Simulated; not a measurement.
# Lattice dynamics of NdH2 (Fm-3m), part 2 of 3

Task: relax NdH2 (Fm-3m), then find its harmonic phonons.

DFT PBEsol, scalar-relativistic, plane waves, PAW.

So far. Step 5 (The orders compared): The start carried on is the ferromagnetic one. Step 7 (Relaxing to small forces for the phonons): The forces vanish by symmetry and the pressure is -0.001 GPa, within the tolerances set. The cell now holds 13.29 Å³/atom. The relaxed cell has a = 5.424 Å (conventional setting).

In doubt: a part-filled 4f shell, where there is one, can sit in one of many states, so energies may not be the lowest and differences between runs may mislead; derivatives with an open 4f shell can jump between states, which bears on forces and vibrations.

## Step 8: Linear response at the zone centre

The zone centre comes first: it holds the modes that light can see, as far as symmetry allows. No field response is asked, since the mesh shows no gap.

Contents of input.yaml:

```yaml
crystal:
  lattice:
    - [0.0, 2.7117735998, 2.7117735998]
    - [2.7117735998, 0.0, 2.7117735998]
    - [2.7117735998, 2.7117735998, 0.0]
  atoms:
    - { symbol: Nd, position: [0.0, 0.0, 0.0], spin: 3.44 }
    - { symbol: H, position: [0.25, 0.25, 0.25] }
    - { symbol: H, position: [0.75, 0.75, 0.75] }
kpoints:
  mp_grid: { grid: [16, 16, 16] }
hamiltonian:
  xc: pbesol
scf:
  occupations: { method: gaussian, width: 0.15 }
output:
  eigenvalues: true
  populations: true
magnetization:
  spin_polarized: true
phonons:
  method: dfpt
```

Run with:

```
dft run input.yaml --threads 4 --pin off --max-ram 14336MiB --backend cpu --events-out ev --progress --plain --runs-dir out
```

Numbers of over 12 decimals in the logs are rounded to 6 here.

The log of the run:

```text
[...]
zone centre: on kpoints.mp_grid the ground state, and the responses unless they are solved on pairs of k-points, stand on 349 of the mesh's 4096 k-points, reduced under 8 symmetry operations, with k and −k counted as one. Each operation leaves every solved displacement unchanged or reverses it
[...]
Crystal: 3 atoms, lattice volume = 39.883 Å³
Basis set: ecut = 420 eV, 749 PW (Γ), exchange–correlation on 54×54×54 points (8 copies of the dense FFT grid, shifted against one another)
Bands: 17, of which v1, the nominal top of the filled ones, is band 8 counted from 1 (7 counted from 0)
Symmetry: 48 space group operations
[...]
k-points: 145 of 4096
[...]
Starting moments: Σ|m| = 3.44 μB on 1 of 3 sites
[...]
SCF 1 converged in 11 iterations: F = -7268.781896 eV  dr2 = 5.33e-8
[...]
Symmetry: 24 space group operations
k-points: 213 of 4096
[...]
a single point of the input's cell can leave the moments in the input for a lower state (scf.lower_state_search): this run first made a single point of its cell. This run's own SCFs start from the density of the state that the single point found, with the moments in the input. The single point stayed on the moments in the input.
k-points: 349 of 4096 (irreducible under 8 space group operations, time reversal used)
Stability of the state it starts from, as read at its close in the collinear treatment: not read negative (Ritz values of 1 − χ₀K, real part plus size of imaginary part, from 0.55 to 0.73, by its mixing steps under the symmetry group of the SCF that read it); its run was given moments
[...]
SCF iter   7: F=-7268.781896 eV  HF=-7268.781896 eV  |F-HF|=0.00e0  |Δ(HF+E_count)|=    0.00e0  Δρ=7.65e-8 (↑7.65e-8 ↓6.38e-9)  dr2=2.13e-12  dr2_m=5.55e-13  M=3.695 μB ∫|m|=3.762 μB  ethr=1.00e-12  ⟨swp⟩=4.3  Hψ=40919  notcnv=0
SCF 2 converged in 7 iterations: F = -7268.781896 eV  dr2 = 2.13e-12
DFPT response loops at Γ: preconditioner auto → Kerker (q_TF=auto, 2.343 Å⁻¹) (partly filled bands, converged f_vac=0.000); β = 1.00, the filter's whole step (`scf.mixing.beta` (0.30) is not read by the response loops under this deck's `scf.mixing.preconditioner`; to damp them name `kerker` or `kerker_dos`, under which they read `scf.mixing.beta`, and type it under 1.00, their step now; both keys bind the ground state too); Broyden in place of MSR1
SCF converged after 7 iterations
Magnetization: 3.6945 μB (9.8473 up, 6.1527 down)
Absolute magnetization: 3.7624 μB (∫|ρ↑−ρ↓|, with the PAW one-centre terms)
[...]
Per-site moments (μB) at R_I (Å): [(3.125949, 0.968742), (0.00836676, 0.968742), (0.00836676, 0.968742)]
Free energy (F): -7268.781896 eV
[...]
Internal energy: -7268.755512 eV  (E = F + TS)
E sigma→0 (E₀):  -7268.768704 eV
Entropy (-TS):   -0.026384 eV (-8.795 meV/atom)
Fermi energy:    10.225393 eV
[...]
--- Band table (eV; the first three rows and the last of 698) ---
  k-point 0 ↑: bands = [... 4 lower, 3.4093, 8.1981, 10.1061, 10.1061, 10.1061, 10.3683, 10.3683, 10.3683, ... 5 higher]
  k-point 1 ↑: bands = [... 4 lower, 3.5025, 8.0651, 10.0878, 10.0878, 10.1064, 10.3602, 10.3720, 10.3720, ... 5 higher]
  k-point 2 ↑: bands = [... 4 lower, 3.7652, 7.7471, 10.0437, 10.0437, 10.1072, 10.3373, 10.3837, 10.3837, ... 5 higher]
  k-point 348 ↓: bands = [... 4 lower, 6.8450, 6.8450, 10.3663, 12.1298, 12.2421, 12.3008, 12.3304, 12.3304, ... 5 higher]
--- Phonons (Γ-DFPT): 2 representative perturbations + reference, on 349 of 4096 k-points (Σ response iterations 6) ---
  k mesh reduced under 8 symmetry operations, with k and −k counted as one. Each operation leaves every solved displacement unchanged or reverses it
  ASR residual: 2.714e-5 → 0.000e0 eV/Å²; symmetrization residual: 2.582e-7 eV/Å²
  ASR residual per site (eV/Å²): 2.71e-5 4.33e-6 4.33e-6
  Γ frequencies (cm⁻¹): 0.00 0.00 0.00 864.25 864.25 864.25 997.98 997.98 997.98
  non-analytic LO–TO correction: not included (Born effective charges unavailable; polar crystals: no LO–TO splitting at Γ)
--- Löwdin populations: 3 sites ---
  site symbol       q [e]    m [muB]
     0     Nd     13.8315     3.7443
     1      H      1.0748    -0.0302
     2      H      1.0748    -0.0302
  spilling = 0.001188 (of n_electrons = 16.000000)
```

The job ended after 39 s (4 threads of Arm Neoverse V2, shared host; peak memory 1.4 GiB; 2.4 min of CPU time).

Numbers from this step:

* sum-rule residual before enforcement: 2.71e-5 eV/Å²
* point group: m-3m
* highest optical mode at the zone centre (no LO-TO term): 998.0 cm⁻¹
* lowest optical zone-centre mode: 864.2 cm⁻¹

Patterns of degenerate modes are one choice out of their space. The modes at Γ (shares of kinetic energy by element, %):

```
mode  frequency (cm⁻¹)  symmetry  Nd %  H %
   1               0.0  acoustic    99    1
   2               0.0  acoustic    99    1
   3               0.0  acoustic    99    1
   4             864.2       T1u     1   99
   5             864.2       T1u     1   99
   6             864.2       T1u     1   99
   7             998.0       T2g     0  100
   8             998.0       T2g     0  100
   9             998.0       T2g     0  100
```

Displacements in mode 6 (864.2 cm⁻¹), the largest set to 1:
```
Nd1 -0.01  0.00  0.00
H2   1.00  0.00  0.00
H3   1.00  0.00  0.00
```

Displacements in mode 7 (998.0 cm⁻¹), the largest set to 1:
```
Nd1  0.00  0.00  0.00
H2  -0.15  0.23  1.00
H3   0.15 -0.23 -1.00
```

Before it was imposed, the acoustic sum rule was missed by 2.7e-5 eV/Å². Small misses are needed for a sound result but don't prove that mesh and cutoff are converged. The lowest optical mode is real, 864 cm⁻¹.

## Step 9: The dispersion

Stability and thermal properties need the whole zone. Linear response on a 4×4×4 q mesh gives force constants as far as a supercell of that size would.

Changes to input.yaml since step 8:

```diff
@@ -22 +22,8 @@
   method: dfpt
+  qmesh: [4, 4, 4]
+  temperatures: { t_max: 1000, t_step: 50 }
+  qpath:
+    path:
+      - [[0.0, 0.0, 0.0], [0.5, 0.0, 0.5], [0.625, 0.25, 0.625]]
+      - [[0.375, 0.375, 0.75], [0.0, 0.0, 0.0], [0.5, 0.5, 0.5], [0.5, 0.25, 0.75], [0.5, 0.0, 0.5]]
+    npoints: 10
```

The log of the run:

```text
Warning: phonons: the dynamical matrix that this run interpolates holds no multipole term above the dipole-dipole one, and a site of this crystal is no centre of inversion, so its interpolated transverse optical and acoustic branches and sound speeds can stay off near Gamma, and the density of states and the thermodynamics with them. What a run solves at a wave vector of phonons.qpoints, Gamma apart, where the deck admits one, is free of this, and under fd what a larger phonons.supercell samples
[...]
Crystal: 3 atoms, lattice volume = 39.883 Å³
Basis set: ecut = 420 eV, 749 PW (Γ), exchange–correlation on 54×54×54 points (8 copies of the dense FFT grid, shifted against one another)
Bands: 17, of which v1, the nominal top of the filled ones, is band 8 counted from 1 (7 counted from 0)
Symmetry: 48 space group operations
[...]
k-points: 145 of 4096
[...]
Starting moments: Σ|m| = 3.44 μB on 1 of 3 sites
[...]
SCF 1 converged in 11 iterations: F = -7268.781896 eV  dr2 = 5.33e-8
[...]
Symmetry: 24 space group operations
k-points: 213 of 4096
[...]
SCF iter   7: F=-7268.781896 eV  HF=-7268.781896 eV  |F-HF|=2.73e-12  |Δ(HF+E_count)|=  2.73e-12  Δρ=9.18e-8 (↑9.18e-8 ↓9.17e-9)  dr2=3.38e-12  dr2_m=7.80e-13  M=3.695 μB ∫|m|=3.762 μB  ethr=1.00e-12  ⟨swp⟩=4.3  Hψ=16913  notcnv=0
SCF 2 converged in 7 iterations: F = -7268.781896 eV  dr2 = 3.38e-12
[...]
SCF iter   3: F=-7268.781896 eV  HF=-7268.781896 eV  |F-HF|=5.46e-12  |Δ(HF+E_count)|=  2.73e-12  Δρ=6.93e-8 (↑6.93e-8 ↓2.96e-8)  dr2=4.30e-12  dr2_m=2.40e-13  M=3.695 μB ∫|m|=3.762 μB  ethr=1.00e-12  ⟨swp⟩=2.4  Hψ=13925  notcnv=0
SCF 3 converged in 3 iterations: F = -7268.781896 eV  dr2 = 4.30e-12
phonons: the bands overlap, so this run is a metal and interpolates without the dipole-dipole term. If the crystal is really an insulator or semiconductor, its LO-TO splitting is missing
NSCF: frozen V_eff on 145 k-points
WARN: eigensolver did not converge in 4 slots of this pass, the one above among them; of largest residual over every band (σ=↑ k=141): 1 band(s) unlocked (lowest unlocked band 16, counted from 0; max residual 3.50e-4 eV among the unlocked bands, 3.50e-4 eV over every band); of lowest unlocked band (σ=↑ k=134): band 16
[...]
DFPT response loops at q = (0, 0, 0) (fractional): preconditioner auto → Kerker (q_TF=auto, 2.343 Å⁻¹) (partly filled bands, converged f_vac=0.000); β = 1.00, the filter's whole step (`scf.mixing.beta` (0.30) is not read by the response loops under this deck's `scf.mixing.preconditioner`; to damp them name `kerker` or `kerker_dos`, under which they read `scf.mixing.beta`, and type it under 1.00, their step now; both keys bind the ground state too); Broyden in place of MSR1
[...]
SCF converged after 7 iterations
Magnetization: 3.6945 μB (9.8473 up, 6.1527 down)
Absolute magnetization: 3.7624 μB (∫|ρ↑−ρ↓|, with the PAW one-centre terms)
[...]
Per-site moments (μB) at R_I (Å): [(3.125949, 0.968742), (0.00836676, 0.968742), (0.00836676, 0.968742)]
Free energy (F): -7268.781896 eV
[...]
Internal energy: -7268.755512 eV  (E = F + TS)
E sigma→0 (E₀):  -7268.768704 eV
Entropy (-TS):   -0.026384 eV (-8.795 meV/atom)
Fermi energy:    10.225393 eV
[...]
--- Band table (eV; the first three rows and the last of 290) ---
  k-point 0 ↑: bands = [... 4 lower, 3.4093, 8.1981, 10.1061, 10.1061, 10.1061, 10.3683, 10.3683, 10.3683, ... 5 higher]
  k-point 1 ↑: bands = [... 4 lower, 3.5025, 8.0651, 10.0878, 10.0878, 10.1064, 10.3602, 10.3720, 10.3720, ... 5 higher]
  k-point 2 ↑: bands = [... 4 lower, 3.7652, 7.7471, 10.0437, 10.0437, 10.1072, 10.3373, 10.3837, 10.3837, ... 5 higher]
  k-point 144 ↓: bands = [... 4 lower, 6.8450, 6.8450, 10.3663, 12.1298, 12.2421, 12.3008, 12.3304, 12.3304, ... 5 higher]
--- Phonons (Γ-DFPT): 2 representative perturbations + reference (Σ response iterations 6) ---
  ASR residual: 3.301e-5 → 0.000e0 eV/Å²; symmetrization residual: 2.139e-7 eV/Å²
  ASR residual per site (eV/Å²): 3.30e-5 2.44e-6 2.44e-6
  Γ frequencies (cm⁻¹): 0.00 0.00 0.00 864.25 864.25 864.25 997.98 997.98 997.98
--- Phonons (arbitrary-q DFPT): 8 irreducible q on the 4×4×4 mesh ---
  q = [0.0000, 0.0000, 0.0000] (star 1, of the zone-centre solve; hermiticity 7.83e-8, symmetrization 1.48e-12): -0.00 0.00 0.00 864.25 864.25 864.25 997.98 997.98 997.98
  q = [0.0000, 0.0000, 0.2500] (star 8, 2 solved perturbations on 2176 of 4096 k-point pairs; hermiticity 7.15e-8, symmetrization 1.46e-13): 52.53 52.53 98.40 863.36 863.36 918.16 952.22 982.84 982.84
[...]
q = [0.0000, 0.2500, 0.2500] (star 6, 4 solved perturbations in 3616 linear systems a pass and spin channel, the states on 1160 of 4096 k-point pairs; hermiticity 6.82e-8, symmetrization 1.16e-13): 75.88 75.88 99.61 868.88 868.88 930.16 935.38 972.29 972.29
[...]
sum rule: each row above includes the acoustic sum rule's correction from the zone centre's row sums; it moved no ω² by more than (0.81 cm⁻¹)²
  mesh force constants: q→R imaginary residual 1.94e-18; ASR residual 3.301e-5 → 0.000e0 eV/Å²; symmetrization residual 2.665e-15 eV/Å²
  interpolated dispersion: 62 rows × 9 modes
  density of states and harmonic sums: on the 20×20×20 q-mesh, interpolated from the force constants of a 4×4×4 supercell (no non-analytic term)
  largest difference from the sums on the solved wave vectors: F 1.31e-2 eV, S 1.71e-5 and C_V 4.01e-6 eV/K
  zero-point energy: 0.360842 eV/cell   skipped modes (ω ≤ 0): 3   left out of the sums: 4.17e-5 of the cell's modes: C_V's classical limit lies that fraction below 3 k_B per atom; for a crystal, a wire or a layer, F and S can be off by more, and a phonons.interpolated_qmesh denser along its periods is the remedy for the sampling
--- Löwdin populations: 3 sites ---
  site symbol       q [e]    m [muB]
     0     Nd     13.8315     3.7443
     1      H      1.0748    -0.0302
     2      H      1.0748    -0.0302
  spilling = 0.001188 (of n_electrons = 16.000000)
```

The job ended after 15 min (4 threads; peak memory 9 GiB).

Numbers from this step:

```
sum-rule residual before enforcement                       : 3.30e-5 eV/Å²
lowest frequency on the path                               : 0 cm⁻¹
highest frequency on the path or at a solved wavevector    : 998.2 cm⁻¹
mean frequency                                             : 646.8 cm⁻¹
Debye temperature (second moment)                          : 1403 K
logarithmic mean frequency                                 : 430.5 cm⁻¹
lowest mode on the q mesh (acoustic modes at Γ apart)      : 52.53 cm⁻¹
zero-point energy per atom                                 : 120.3 meV
heat capacity at 300 K                                     : 12.18 J/(mol atoms K)
vibrational entropy at 300 K                               : 16.11 J/(mol atoms K)
edges of the widest gap between branches, on path and mesh : 147.5, 854.5 cm⁻¹
```

Frequencies (cm⁻¹) solved at each irreducible wavevector; negative means imaginary. Frequencies by wavevector, by row:

| q in reciprocal lattice units | star | mode 1 | mode 2 | mode 3 | mode 4 | mode 5 | mode 6 | mode 7 | mode 8 | mode 9 |
| --- | --- | --- | --- | --- | --- | --- | --- | --- | --- | --- |
| 0 0 0 | 1 | 0 | 0 | 0 | 864.2 | 864.2 | 864.2 | 998 | 998 | 998 |
| 0 0 0.25 | 8 | 52.5 | 52.5 | 98.4 | 863.4 | 863.4 | 918.2 | 952.2 | 982.8 | 982.8 |
| 0 0 -0.5 | 4 | 73.9 | 73.9 | 136.4 | 869.5 | 869.5 | 889 | 968.6 | 968.6 | 970.5 |
| 0 0.25 0.25 | 6 | 75.9 | 75.9 | 99.6 | 868.9 | 868.9 | 930.2 | 935.4 | 972.3 | 972.3 |
| 0 0.25 -0.5 | 24 | 90.6 | 102 | 132.3 | 874.6 | 878.6 | 891.9 | 939.4 | 952.2 | 978.5 |
| 0 0.25 -0.25 | 12 | 71.7 | 105.7 | 116.2 | 873.6 | 873.8 | 905.9 | 946.9 | 963.4 | 964 |
| 0 -0.5 -0.5 | 3 | 107.4 | 107.4 | 147.5 | 854.5 | 890.8 | 890.8 | 933.6 | 933.6 | 998.2 |
| 0.25 -0.5 -0.25 | 6 | 92 | 128.6 | 128.6 | 860.1 | 900.5 | 913.6 | 913.6 | 922.6 | 983.5 |

[end of part 2 of 3]

[Logs are printed without paths, hosts, clocks, repeated set-up lines and the standing remarks that a program may print on its own settings, such as how far it seeks lower states.]

[Hosts, paths, dates, database ids (printed as entryN), source tags and the programs' standing remarks are cut or masked in the printed files.]
